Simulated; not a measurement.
**From LDA to G0W0: WO3 (P6/mmm)**

How far does one-shot GW move the LDA gap of WO3 (P6/mmm)?

Calculated with an electronic-structure code; LDA, then G0W0 on it, plane waves, PAW.

## 1. The structure

Symmetry: P6/mmm, No. 191, hexagonal system. The conventional cell has a = 7.298 Å, b = 7.298 Å, c = 3.899 Å, α = 90.00°, β = 90.00°, γ = 120.00°. Nearest to W lie 6 O at 1.89 to 1.95 Å. Nearest to O lie 2 W at 1.95 Å. Nearest to O lie 2 W at 1.89 Å. Farther neighbours and most contacts between anions are not listed.

The cell and positions come from the Crystallography Open Database and are kept as given unless a step says otherwise. Spin-orbit coupling is left out unless a step names it. The default PAW set here is soft_2. Its files were made with PBE.

## 2. Bands along the symmetry lines

Levels along a band path and on the mesh show where this functional puts the band edges.

This step: DFT, LDA, plane waves, PAW.

The input, input.yaml:

```yaml
crystal:
  lattice:
    - [7.298, 0.0, 0.0]
    - [-3.649, 6.3202533968, 0.0]
    - [0.0, 0.0, 3.899]
  atoms:
    - { symbol: W, position: [0.5, 0.0, 0.0] }
    - { symbol: W, position: [0.5, 0.5, 0.0] }
    - { symbol: W, position: [0.0, 0.5, 0.0] }
    - { symbol: O, position: [0.5, 0.0, 0.5] }
    - { symbol: O, position: [0.5, 0.5, 0.5] }
    - { symbol: O, position: [0.0, 0.5, 0.5] }
    - { symbol: O, position: [0.212, 0.424, 0.0] }
    - { symbol: O, position: [0.788, 0.212, 0.0] }
    - { symbol: O, position: [0.576, 0.788, 0.0] }
    - { symbol: O, position: [0.788, 0.576, 0.0] }
    - { symbol: O, position: [0.212, 0.788, 0.0] }
    - { symbol: O, position: [0.424, 0.212, 0.0] }
kpoints:
  mp_grid: { grid: [6, 6, 6] }
  band_path:
    path:
      - [[0.0, 0.0, 0.0], [0.5, 0.0, 0.0], [0.33333333, 0.33333333, 0.0], [0.0, 0.0, 0.0], [0.0, 0.0, 0.5], [0.5, 0.0, 0.5], [0.33333333, 0.33333333, 0.5], [0.0, 0.0, 0.5]]
      - [[0.5, 0.0, 0.5], [0.5, 0.0, 0.0]]
      - [[0.33333333, 0.33333333, 0.5], [0.33333333, 0.33333333, 0.0]]
    npoints: 10
hamiltonian:
  xc: lda
scf:
  occupations: { method: fermi_dirac, width: 0.02 }
  n_extra_bands: 8
output:
  eigenvalues: true
```

On the command line:

```sh
> dft run input.yaml --threads 16 --pin off --max-ram 82944MiB --backend cuda --events-out ev --progress --plain --runs-dir out --devices 1 --max-vram 78GiB
```

Numbers of over 12 decimals in the logs are rounded to 6 here.

The program printed:

```text
scf.n_extra_bands = 8 over 48 filled bands (N_el = 96.0): the run solves 56 bands
GPUs: using 1 of 1 available (devices: 1).
Engine: dft, aarch64-unknown-linux-gnu
Pseudopotentials: kind: paw
Pseudopotential: W, paw, valence charge 14, recommended cutoff 420 eV (normal), W.paw
Pseudopotential: O, paw, valence charge 6, recommended cutoff 420 eV (normal), O.paw
Functional definition: SPW92
  exchange = slater_x
  correlation = pw_c
device memory: the entry about to start is reckoned to put 3.5 GiB on a device that reports 149.6 GiB free (of which the cap on the GPU budget leaves the run 78.0 GiB)
GPU FFT provider: cuFFT
GPU libraries: cuBLAS 13.8.1, cuFFT 12.4.0, cuSOLVER 12.3.2
GPU matrix products: emulated (plane waves: as basis.precision tells), large ones in fixed point in workspaces of 1.00 GiB
Crystal: 12 atoms, lattice volume = 179.842 Å³
Basis set: ecut = 420 eV, 3493 PW (Γ)
Bands: 56, of which v1, the nominal top of the filled ones, is band 48 counted from 1 (47 counted from 0)
Symmetry: 24 space group operations
Space group: P6/mmm (ITA 191), of the structure as read, at distance tolerance 5.6e-5 Å
k-points: 28 of 216
Non-local potential: W, projectors of the file, l = 0: 3, l = 1: 2, l = 2: 2, l = 3: 1
Non-local potential: O, projectors of the file, l = 0: 2, l = 1: 2, l = 2: 1
PAW form: soft (Blöchl's): semilocal exchange-correlation on the pseudo side does not see the compensation charge
PAW frozen core: W, regenerated for the run's functional, and the local potential with it (the file was generated under x = pbe(κ = 0.804, μ = 0.219515), c = pbe(β = 0.066725))
PAW frozen core: O, regenerated for the run's functional, and the local potential with it (the file was generated under x = pbe(κ = 0.804, μ = 0.219515), c = pbe(β = 0.066725))
PAW one-centre angular grid: W, 590 points (default); XC on 64 Gauss nodes
PAW one-centre angular grid: O, 110 points (default); XC on 64 Gauss nodes
Initial density: superposition of atomic densities (neutral atoms: chi_scale 0, normalization atom), corrected by the library's trained network
Initial wavefunctions: pseudopotential atomic-orbital guess
GPU buffer pool allocated for 67500 grid points (all kernels)
GPU transforms: local potential and band sums: pruned to the plane-wave sphere, on 50×50×27
Functional: x = slater, c = lda
SCF iter   1: F=—  HF=-35389.709787 eV  |F-HF|=—  |Δ(HF+E_count)|=         —  Δρ=2.05e-2  dr2=7.61e-1  ethr=1.77e-3  ⟨swp⟩=6.6  Hψ=6024  notcnv=0
preconditioner: auto → Resta (q_TF=auto, 2.457 Å⁻¹)  ε∞=6.7  [insulator: Δε(μ)=0.172 eV  Ē_g=9.801 eV  σ=0.020 eV  W_gap=0.96  n_scr=44 (ndim 8)  ℏωp=23.5 eV  f_vac=0.258  D(μ)=0.04/eV (n_scr^D=0)  ε∞_Penn≈6.7  vacuum switching on, ρ_ref=7.0e-3 e/Å³]
SCF iter   2: F=—  HF=-35389.580640 eV  |F-HF|=—  |Δ(HF+E_count)|=   1.29e-1  Δρ=8.78e-3  dr2=1.11e-1  ethr=7.92e-4  ⟨swp⟩=2.1  Hψ=2820  notcnv=0
SCF iter   3: F=—  HF=-35389.559008 eV  |F-HF|=—  |Δ(HF+E_count)|=   2.16e-2  Δρ=2.29e-3  dr2=5.78e-3  ethr=1.16e-4  ⟨swp⟩=2.1  Hψ=2588  notcnv=0
SCF iter   4: F=—  HF=-35389.558152 eV  |F-HF|=—  |Δ(HF+E_count)|=   8.56e-4  Δρ=9.86e-4  dr2=1.60e-3  ethr=6.02e-6  ⟨swp⟩=2.4  Hψ=2794  notcnv=0
SCF iter   5: F=—  HF=-35389.558106 eV  |F-HF|=—  |Δ(HF+E_count)|=   4.59e-5  Δρ=2.80e-4  dr2=1.59e-4  ethr=1.67e-6  ⟨swp⟩=2.0  Hψ=2324  notcnv=0
SCF iter   6: F=—  HF=-35389.557477 eV  |F-HF|=—  |Δ(HF+E_count)|=   6.29e-4  Δρ=1.29e-4  dr2=4.25e-5  ethr=1.66e-7  ⟨swp⟩=2.0  Hψ=2453  notcnv=0
SCF iter   7: F=—  HF=-35389.557590 eV  |F-HF|=—  |Δ(HF+E_count)|=   1.13e-4  Δρ=5.59e-5  dr2=7.25e-6  ethr=4.43e-8  ⟨swp⟩=1.5  Hψ=1634  notcnv=0
SCF iter   8: F=-35389.557590 eV  HF=-35389.557590 eV  |F-HF|=3.17e-8  |Δ(HF+E_count)|=   4.15e-7  Δρ=5.47e-6  dr2=6.37e-8  ethr=1.04e-10  ⟨swp⟩=2.3  Hψ=4828  notcnv=0
SCF 1 converged in 8 iterations: F = -35389.557590 eV  dr2 = 6.37e-8
  greatest PAW one-centre occupation: 1.000 electrons in one spin orbital (limit 2), on the W atom at site 2 (counted from 0), in its partial waves of l = 0
device memory: the entry about to start is reckoned to put 9.6 GiB on a device that reports 149.6 GiB free (of which the cap on the GPU budget leaves the run 78.0 GiB)
NSCF: frozen V_eff on 93 k-points, pencils in batches of 32, up to order 248
SCF converged after 8 iterations
Free energy (F): -35389.557590 eV
Harris-Foulkes:  -35389.557590 eV  (|F-HF|=3.17e-8)
Internal energy: -35389.557590 eV  (E = F + TS)
E sigma→0 (E₀):  -35389.557590 eV
Entropy (-TS):   -0.000000 eV (-0.000 meV/atom)
Fermi energy:    4.897176 eV
--- Per-component energies (eV) ---
  E_band       = -1188.130240
  E_kinetic    = 2897.584816
  E_local      = -10065.970740  (includes V_loc(G=0)·N_el)
  E_nonlocal   = 457.257160
  E_hartree    = 3888.934115
  E_xc         = -1435.003801
  E_vxc        = -1539.134660  (∫ρ·V_xc dr)
  E_paw        = -26248.697110  (= ΣΔE_a)
  E_vpaw       = -715.766387  (= ΣTr[D̂ρ^β])
  E_aug_tail   = 0.022445  (compensation charges beyond the density's cutoff)
  E_ewald      = -4885.406227
  E_core_change = 1.721752  (= ΣΔE_core)
  E_smearing   = -0.000000  (= −TS)
  E_closure    = 0.000000  (closes the sum)
  Σ components = -35389.557590   (vs F -35389.557590, Δ=0.00e0)
--- Band table (eV; the first three rows and the last of 28) ---
  k-point 0: bands = [... 44 lower, 3.5385, 3.6890, 3.7336, 3.7336, 5.1357, 5.2543, 5.2543, 7.0086, ... 4 higher]
  k-point 1: bands = [... 44 lower, 3.3264, 3.5688, 3.5998, 3.5998, 6.2389, 6.3216, 6.3216, 7.0174, ... 4 higher]
  k-point 2: bands = [... 44 lower, 3.3280, 4.2831, 4.3594, 4.3594, 7.0309, 7.0309, 7.6987, 7.7583, ... 4 higher]
  k-point 27: bands = [... 44 lower, 3.7857, 4.3152, 4.4049, 4.4049, 7.0880, 8.5836, 8.5836, 8.6098, ... 4 higher]
```

Wall time 1.6 s (1 × NVIDIA GB200 (shared by 2 runs) with 16 threads of Arm Neoverse V2, shared host); peak memory 1.1 GiB.

In the SCF lines HF is the Harris–Foulkes energy and dr2 the Hartree energy of the density residual, in eV; the loop may stop once dr2 is under the threshold and the program's other checks hold. Hψ counts applications of the Hamiltonian.

Numbers from this step:

| Property | Result |
| --- | --- |
| filled bands | 48 |
| gap | 0.5146 eV |
| valence top at | A |
| conduction bottom at | Γ |
| least direct gap | 1.402 eV |

Over mesh and path the gap is 0.515 eV, from k = (0.000, 0.000, 0.500) to k = Γ. The least direct gap found is 1.402 eV, at k = Γ.

Electronic bands along the path, in eV, zero at the top of the highest nominally filled band:

| point | band 45 | band 46 | band 47 | band 48 | band 49 | band 50 | band 51 | band 52 |
| --- | --- | --- | --- | --- | --- | --- | --- | --- |
| Γ | -1.08 | -0.93 | -0.89 | -0.89 | 0.51 | 0.63 | 0.63 | 2.39 |
| halfway | -1.16 | -1.01 | -1.01 | -0.90 | 0.59 | 1.34 | 1.35 | 2.58 |
| M | -1.17 | -0.91 | -0.87 | -0.82 | 0.59 | 2.52 | 2.59 | 2.60 |
| halfway | -1.22 | -1.09 | -0.94 | -0.73 | 0.97 | 2.12 | 2.26 | 2.50 |
| K | -1.31 | -1.08 | -1.08 | -0.67 | 1.69 | 1.69 | 1.89 | 2.41 |
| halfway | -1.24 | -1.06 | -1.04 | -0.88 | 0.92 | 1.03 | 1.76 | 2.56 |
| Γ | -1.08 | -0.93 | -0.89 | -0.89 | 0.51 | 0.63 | 0.63 | 2.39 |
| halfway | -1.30 | -0.66 | -0.59 | -0.59 | 2.39 | 2.40 | 2.40 | 2.46 |
| A | -1.29 | -0.08 | 0.00 | 0.00 | 2.42 | 2.42 | 3.73 | 3.78 |
| halfway | -1.16 | -0.18 | -0.11 | -0.02 | 2.60 | 2.85 | 3.76 | 3.89 |
| L | -0.59 | -0.54 | -0.44 | -0.03 | 2.63 | 3.51 | 3.76 | 4.14 |
| halfway | -0.69 | -0.44 | -0.33 | -0.08 | 2.54 | 3.68 | 3.82 | 4.10 |
| H | -0.84 | -0.31 | -0.22 | -0.22 | 2.47 | 3.96 | 3.96 | 3.99 |
| halfway | -1.05 | -0.25 | -0.08 | -0.06 | 2.59 | 3.00 | 3.80 | 3.85 |
| A | -1.29 | -0.08 | 0.00 | 0.00 | 2.42 | 2.42 | 3.73 | 3.78 |
| jump to L | -0.59 | -0.54 | -0.44 | -0.03 | 2.63 | 3.51 | 3.76 | 4.14 |
| halfway | -0.77 | -0.67 | -0.64 | -0.64 | 2.44 | 2.62 | 3.23 | 3.34 |
| M | -1.17 | -0.91 | -0.87 | -0.82 | 0.59 | 2.52 | 2.59 | 2.60 |
| jump to H | -0.84 | -0.31 | -0.22 | -0.22 | 2.47 | 3.96 | 3.96 | 3.99 |
| halfway | -0.70 | -0.68 | -0.63 | -0.63 | 2.44 | 2.78 | 2.78 | 2.97 |
| K | -1.31 | -1.08 | -1.08 | -0.67 | 1.69 | 1.69 | 1.89 | 2.41 |

## 3. The quasiparticle correction

G0W0 replaces the xc potential by a self-energy built once from the orbitals of the start. Levels are corrected in the window of bands that the input names, at points of the mesh.

This step: G0W0 on LDA, plane waves, PAW.

input.yaml: that of step 2 with these lines changed.

```diff
@@ -20,14 +20,12 @@
   mp_grid: { grid: [6, 6, 6] }
-  band_path:
-    path:
-      - [[0.0, 0.0, 0.0], [0.5, 0.0, 0.0], [0.33333333, 0.33333333, 0.0], [0.0, 0.0, 0.0], [0.0, 0.0, 0.5], [0.5, 0.0, 0.5], [0.33333333, 0.33333333, 0.5], [0.0, 0.0, 0.5]]
-      - [[0.5, 0.0, 0.5], [0.5, 0.0, 0.0]]
-      - [[0.33333333, 0.33333333, 0.5], [0.33333333, 0.33333333, 0.0]]
-    npoints: 10
 hamiltonian:
   xc: lda
+  pseudopotentials: { kind: paw, source: dft }
 scf:
-  occupations: { method: fermi_dirac, width: 0.02 }
-  n_extra_bands: 8
-output:
-  eigenvalues: true
+  occupations: { method: fixed }
+gw:
+  n_empty_bands: 1242
+  ecut_chi: 210.0
+  qp_bands: [v4, c4]
+  qp_kpoints: band_edges
+  screening: { model: contour_deformation }
```

The program printed:

```text
GPUs: using 1 of 1 available (devices: 1).
[...]
Crystal: 12 atoms, lattice volume = 179.842 Å³
Basis set: ecut = 930 eV, 11599 PW (Γ)
Bands: 83, of which v1, the nominal top of the filled ones, is band 69 counted from 1 (68 counted from 0)
Symmetry: 24 space group operations
[...]
k-points: 28 of 216
[...]
SCF iter   1: F=—  HF=-57878.243855 eV  |F-HF|=—  |Δ(HF+E_count)|=         —  Δρ=9.39e-2  dr2=1.30e1  ethr=3.10e-3  ⟨swp⟩=4.9  Hψ=8677  notcnv=0  defer=309
[...]
SCF iter   6: F=—  HF=-57874.982255 eV  |F-HF|=—  |Δ(HF+E_count)|=   3.39e-4  Δρ=1.31e-3  dr2=3.76e-3  ethr=9.61e-6  ⟨swp⟩=2.0  Hψ=3214  notcnv=0  defer=332
[...]
SCF iter   8: F=—  HF=-57874.984111 eV  |F-HF|=—  |Δ(HF+E_count)|=   6.86e-4  Δρ=1.16e-4  dr2=4.24e-5  ethr=3.72e-7  ⟨swp⟩=2.0  Hψ=3162  notcnv=0  defer=152
[...]
SCF iter  10: F=-57874.984248 eV  HF=-57874.984248 eV  |F-HF|=3.09e-7  |Δ(HF+E_count)|=   8.74e-6  Δρ=6.59e-6  dr2=8.81e-8  ethr=7.25e-11  ⟨swp⟩=11.2  Hψ=11216  notcnv=0
SCF 1 converged in 10 iterations: F = -57874.984248 eV  dr2 = 8.81e-8
[...]
NSCF: frozen V_eff on 28 k-points, pencils in batches of 32, up to order 332
the band table was solved once the SCF had ended and its energy, with any forces and stress, was formed, with the checks that follow a solve (9716 applications of the Hamiltonian). They found nothing against the state; the energy, forces and stress were not computed again (output.eigenvalues in the input reference)
concurrent solve slots: 14 of 16 are kept, ahead of what memory takes: no pass of the eigensolver takes more rounds on 14
[...]
NSCF: frozen V_eff on 28 k-points
G₀W₀ screening: q 1/28
[... further progress lines ...]
SCF converged after 10 iterations
[...]
18    73      9.1902   -17.1453    -4.7657   -22.4935  0.6953     9.7855     9.7727  root
    19    66      4.9113   -25.1384     4.4611   -20.3901  0.6608     4.6207     4.6241  root
    19    67      5.7041   -25.9112     4.4500   -21.1769  0.6708     5.4172     5.4199  root
    19    68      5.8791   -26.0878     4.4470   -21.3600  0.6722     5.5958     5.5983  root
    19    69      5.8936   -26.1118     4.4486   -21.3834  0.6719     5.6112     5.6137  root
    19    70      8.5561   -17.2249    -4.4056   -22.2504  0.7240     9.1869     9.1758  root
    19    71      8.9730   -17.1321    -4.7787   -22.5542  0.7165     9.6303     9.6165  root
    19    72      9.7689   -17.3128    -5.0838   -22.9836  0.6804    10.3682    10.3559  root
    19    73      9.8201   -17.3542    -5.1463   -23.0890  0.6790    10.4211    10.4086  root
    20    66      4.7393   -24.9933     4.5643   -20.1534  0.6499     4.4600     4.4636  root
    20    67      4.8673   -25.3652     4.3992   -20.6923  0.6576     4.5903     4.5937  root
    20    68      4.9922   -25.6227     4.3777   -20.9336  0.6727     4.6774     4.6808  root
    20    69      5.2078   -25.8328     4.3743   -21.1606  0.6728     4.9067     4.9098  root
    20    70      6.9350   -16.3153    -4.0131   -20.8786  0.7473     7.4917     7.4851  root
    20    71      7.7219   -16.7665    -4.0923   -21.4153  0.7306     8.2864     8.2784  root
    20    72      8.4790   -16.6908    -4.4508   -21.7543  0.7286     9.1021     9.0917  root
    20    73      8.5778   -16.9429    -4.4635   -21.9849  0.7126     9.1679     9.1563  root
    22    66      5.3246   -25.5696     4.4601   -20.8253  0.6654     5.0373     5.0404  root
    22    67      5.3532   -25.6317     4.4412   -20.9067  0.6669     5.0664     5.0693  root
    22    68      5.5542   -25.7675     4.4725   -21.0116  0.6678     5.2679     5.2708  root
    22    69      5.6378   -25.7899     4.4827   -21.0231  0.6683     5.3510     5.3538  root
    22    70      8.5124   -16.7586    -4.4892   -21.8650  0.7274     9.1404     9.1295  root
    22    71      9.1476   -17.0717    -4.7299   -22.3826  0.6966     9.7410     9.7286  root
    22    72      9.3803   -16.6882    -5.0159   -22.2947  0.6958     9.9849     9.9707  root
    22    73      9.5012   -16.8663    -5.1421   -22.6436  0.7026    10.1524    10.1364  root
    23    66      5.3826   -25.5749     4.4424   -20.8466  0.6673     5.0936     5.0967  root
    23    67      5.4018   -25.6117     4.4360   -20.8904  0.6678     5.1136     5.1166  root
    23    68      5.7223   -25.9409     4.4433   -21.2153  0.6708     5.4374     5.4400  root
    23    69      5.8823   -26.0908     4.4486   -21.3614  0.6721     5.5990     5.6015  root
    23    70      8.5242   -16.7968    -4.5000   -21.9157  0.7269     9.1540     9.1430  root
    23    71      9.5071   -16.8843    -5.1578   -22.6800  0.7027    10.1612    10.1449  root
    23    72      9.7883   -17.3115    -5.1094   -23.0085  0.6801    10.3883    10.3760  root
    23    73      9.9777   -16.9717    -5.3419   -22.9026  0.6790    10.5805    10.5666  root
    24    66      4.6445   -24.9105     4.5343   -20.1033  0.6481     4.3676     4.3716  root
    24    67      4.8747   -25.3389     4.4628   -20.5782  0.6631     4.5733     4.5768  root
    24    68      4.8747   -25.3389     4.4628   -20.5782  0.6631     4.5733     4.5768  root
    24    69      5.2847   -25.9856     4.3733   -21.3091  0.6761     4.9783     4.9815  root
    24    70      7.6553   -16.7280    -4.0461   -21.3260  0.7318     8.2147     8.2071  root
    24    71      7.6553   -16.7280    -4.0461   -21.3260  0.7318     8.2147     8.2071  root
    24    72      7.8596   -16.8600    -4.1825   -21.6079  0.7276     8.4339     8.4250  root
[...]
26    70      8.4210   -16.4003    -4.5449   -21.5640  0.7317     9.0501     9.0398  root
    26    71      9.3291   -16.6239    -4.9695   -22.1810  0.6970     9.9305     9.9167  root
    26    72      9.3291   -16.6239    -4.9695   -22.1810  0.6970     9.9305     9.9167  root
    26    73      9.5003   -16.8889    -5.0991   -22.5806  0.6905    10.1073    10.0929  root
    27    66      5.1217   -25.3901     4.4274   -20.6784  0.6646     4.8343     4.8374  root
    27    67      5.6516   -25.8376     4.4571   -21.0954  0.6696     5.3637     5.3665  root
    27    68      5.7412   -25.9629     4.4414   -21.2394  0.6711     5.4565     5.4592  root
    27    69      5.7412   -25.9629     4.4414   -21.2394  0.6711     5.4565     5.4592  root
    27    70      8.4361   -16.4589    -4.5562   -21.6361  0.7310     9.0676     9.0571  root
    27    71      9.9355   -16.9328    -5.2996   -22.8207  0.6802    10.5373    10.5237  root
    27    72      9.9355   -16.9328    -5.2996   -22.8207  0.6802    10.5373    10.5237  root
    27    73      9.9634   -16.9459    -5.4590   -23.0383  0.6877    10.6148    10.5969  root
```

Run time: 15 min. Hardware: 1 × NVIDIA GB200 (shared by 2 runs) with 16 threads; peak memory 17 GiB.

Numbers from this step:

| Item | Value |
| --- | --- |
| bands summed | 1311 |
| RPA ε∞ on this mesh (eigenvalues) | 7.298, 7.298, 10.91 |
| plane waves in the screening matrix | 1275 |
| q-points in the mesh | 216 |
| G0W0 gap over the corrected points | 1.374 eV |
| k of the valence top | 0, 0, -0.5 |
| k of the conduction bottom | 0, 0, 0 |
| starting gap on the mesh | 0.5204 eV |
| Z at the valence top | 0.6724 |
| Z at the conduction bottom | 0.7590 |
| least direct G0W0 gap over the corrected points | 2.262 eV |

Over 21 of 28 irreducible mesh points the G0W0 gap is 1.374 eV, from k = (0.000, 0.000, -0.500) to k = Γ. The LDA gap of this run on the mesh is 0.520 eV. The two states that bound the G0W0 gap lie that far apart at the start, so the correction of the gap is 1.374 − 0.520 = +0.854 eV. The start of this run differs from the step before in files (soft_2 PAW and hard PAW) and plane-wave cutoff (420 eV and 930 eV). The program's warnings for this run: metallic iterate.

Labels follow the order of the start: v1 is the top filled band, c1 the lowest empty one; levels that stay degenerate share a row, the window can cut a multiplet, doubted levels are not marked in this list, bands outside the window were not corrected, and the list may be a part of the corrected levels. The levels before and after the correction (eV, zero at the valence-band top of each column):

|  | conduction bottom | valence top |
| --- | --- | --- |
| Kohn-Sham | 0.52 | 0.00 |
| G0W0 | 1.37 | 0.00 |

|  | level | occupation | energy (eV) |
| --- | --- | --- | --- |
| Kohn-Sham | Γ v3 | 2 | -0.931 |
| Kohn-Sham | Γ v2-v1 | 2 | -0.886 |
| Kohn-Sham | Γ c1 | 0 | 0.520 |
| Kohn-Sham | Γ c2-c3 | 0 | 0.641 |
| Kohn-Sham | (0 0 -0.5) v3 | 2 | -0.076 |
| Kohn-Sham | (0 0 -0.5) v2-v1 | 2 | 0.000 |
| Kohn-Sham | (0 0 -0.5) c1-c2 | 0 | 2.427 |
| Kohn-Sham | (0 0 -0.5) c3 | 0 | 3.746 |
| G0W0 | Γ v3 | 2 | -0.925 |
| G0W0 | Γ v2-v1 | 2 | -0.888 |
| G0W0 | Γ c1 | 0 | 1.374 |
| G0W0 | Γ c2-c3 | 0 | 1.505 |
| G0W0 | (0 0 -0.5) v3 | 2 | -0.082 |
| G0W0 | (0 0 -0.5) v2-v1 | 2 | 0.000 |
| G0W0 | (0 0 -0.5) c1-c2 | 0 | 3.348 |
| G0W0 | (0 0 -0.5) c3 | 0 | 4.611 |

The parts of the quasiparticle energy for the two states that bound the G0W0 gap, in eV on the run's own scale (QP = start + Σx + Σc − Vxc, with Σc at the quasiparticle energy):

| edge | k | band | start | Σx | Σc | Vxc | Z | QP |
| --- | --- | --- | --- | --- | --- | --- | --- | --- |
| valence top | (0.000, 0.000, -0.500) | 68 | 5.958 | −26.178 | 4.447 | −21.453 | 0.672 | 5.679 |
| conduction bottom | Γ | 70 | 6.478 | −15.602 | −4.251 | −20.429 | 0.759 | 7.053 |

(Part 1 of 2 ends here.)

[Paths, hosts, dates, memory and timing lines, banners, echoed tables and standing remarks are left out of the program output.]

[Logs are printed without paths, hosts, clocks, repeated set-up lines and the standing remarks that a program may print on its own settings, such as how far it seeks lower states.]

[Runs of the session that timed out or met a known fault of the program may be left out.]

[Cells called generated may have been cut or substituted from an entry of the Crystallography Open Database or the Materials Project.]

[Hosts, paths, dates, database ids (printed as entryN), source tags and the programs' standing remarks are cut or masked in the printed files.]

[Where an RPA ε∞ is given, it is that of the G0W0 mesh and is not shown converged in it. Names of k-points follow the symmetry that the program found, which can be lower than the space group named. Band edges on a path are those of the sampled points; other points can move an edge, and change direct to indirect where valleys lie close.]

[Hybrid gaps are those of their k-mesh and are not shown converged in it.]
